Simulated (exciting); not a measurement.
Consider SrO, space group Fm-3m.

```
Sr O
1.0
     0.00000    2.56630    2.56630
     2.56630    0.00000    2.56630
     2.56630    2.56630    0.00000
Sr O
1 1
Direct
  0.50000 0.50000 0.50000
  0.00000 0.00000 0.00000
```

Absorber: atom 1, with 6 O at 2.57 Å (octahedral, site symmetry m-3m). Method: exciting, all-electron LAPW+lo, PBE, exchange and screened direct term (singlet BSE), 4×4×4 shifted k points, 20 conduction bands, |G+q| up to 3 bohr⁻¹ (2 in the exchange term), full RPA screening with nempty = 40, Lorentzian half width 0.69 eV.

The database entry behind the starting cell differs from later determinations by our own check (about 0.5 % short), so it need not match the best structure at ambient conditions.

What does the Sr L₃ spectrum look like, and is there a bound core exciton?

Bound core exciton? Yes on this mesh: the first bright state (over 5 % of the brightest) lies at -1.47 eV from the Kohn–Sham onset. Maxima (height): -1.4 eV (0.80), 1.0 eV (1.00), 16.0 eV (0.18) and 21.6 eV (0.15).

Energy from the Kohn–Sham onset, core level to the lowest empty state found on the meshes used; Im ε in relative units:

| E (eV) | Im ε |
| --- | --- |
| -6.5 | 0.03 |
| -6.0 | 0.03 |
| -5.5 | 0.04 |
| -5.0 | 0.04 |
| -4.5 | 0.06 |
| -4.0 | 0.07 |
| -3.5 | 0.10 |
| -3.0 | 0.16 |
| -2.5 | 0.26 |
| -2.0 | 0.49 |
| -1.5 | 0.79 |
| -1.0 | 0.66 |
| -0.5 | 0.52 |
| 0.0 | 0.58 |
| 0.5 | 0.79 |
| 1.0 | 1.00 |
| 1.5 | 0.75 |
| 2.0 | 0.51 |
| 2.5 | 0.40 |
| 3.0 | 0.32 |
| 3.5 | 0.27 |
| 4.0 | 0.24 |
| 4.5 | 0.21 |
| 5.0 | 0.19 |
| 5.5 | 0.18 |
| 6.0 | 0.17 |
| 6.5 | 0.15 |
| 7.0 | 0.13 |
| 7.5 | 0.13 |
| 8.0 | 0.12 |
| 8.5 | 0.12 |
| 9.0 | 0.11 |
| 9.5 | 0.11 |
| 10.0 | 0.11 |
| 10.5 | 0.12 |
| 11.0 | 0.14 |
| 11.5 | 0.15 |
| 12.0 | 0.13 |
| 12.5 | 0.12 |
| 13.0 | 0.11 |
| 13.5 | 0.10 |
| 14.0 | 0.10 |
| 14.5 | 0.10 |
| 15.0 | 0.11 |
| 15.5 | 0.16 |
| 16.0 | 0.18 |
| 16.5 | 0.15 |
| 17.0 | 0.12 |
| 17.5 | 0.11 |
| 18.0 | 0.11 |
| 18.5 | 0.11 |
| 19.0 | 0.11 |
| 19.5 | 0.11 |
| 20.0 | 0.12 |
| 20.5 | 0.13 |
| 21.0 | 0.14 |
| 21.5 | 0.15 |
| 22.0 | 0.15 |
| 22.5 | 0.14 |
| 23.0 | 0.14 |
| 23.5 | 0.14 |
| 24.0 | 0.12 |
| 24.5 | 0.09 |

A mesh of 64 points doesn't converge binding energies, and fine structure above the first lines is partly noise of the mesh. Exchange and the short-range direct term aren't converged in the kernel cutoff. The zero comes from the unshifted 5×5×5 ground-state mesh; it is exact only where the band minimum lies on that mesh. The conduction states carry no spin here, so the exchange coupling to the spinor core hole is only partly held. This core level is treated alone, with no coupling to its spin–orbit partner. The Kohn–Sham onset, 1889 eV, is no photon energy (tabulated edge of the element: 1940 eV): the scale needs a rigid shift. No quasiparticle correction widens the gap or stretches the bands. Vibrations and energy-dependent lifetimes are left out. The structure is a published determination, not relaxed.

Measured cost of this study's runs, whether or not they are used above (exciting, PBE, LAPW, SrO, 2 atoms), all on 2 MPI ranks of Arm Neoverse V1, shared host:

| run | k-mesh | empty bands | runs | wall time |
| --- | --- | --- | --- | --- |
| SCF | 5×5×5 | – | 2 | 14 s to 2 min each |
| core-level BSE | 4×4×4 | 20 | 1 | 11 min |

Each time is that of one step. Some steps read the files of earlier runs, which need not all be listed here.

[Banner, clock and machine lines of the logs are left out without a mark of their own.]

[Logs are printed without paths, hosts, clocks, repeated set-up lines and the standing remarks that a program may print on its own settings, such as how far it seeks lower states.]

[Hosts, paths, dates, database ids (printed as entryN), source tags and the programs' standing remarks are cut or masked in the printed files.]
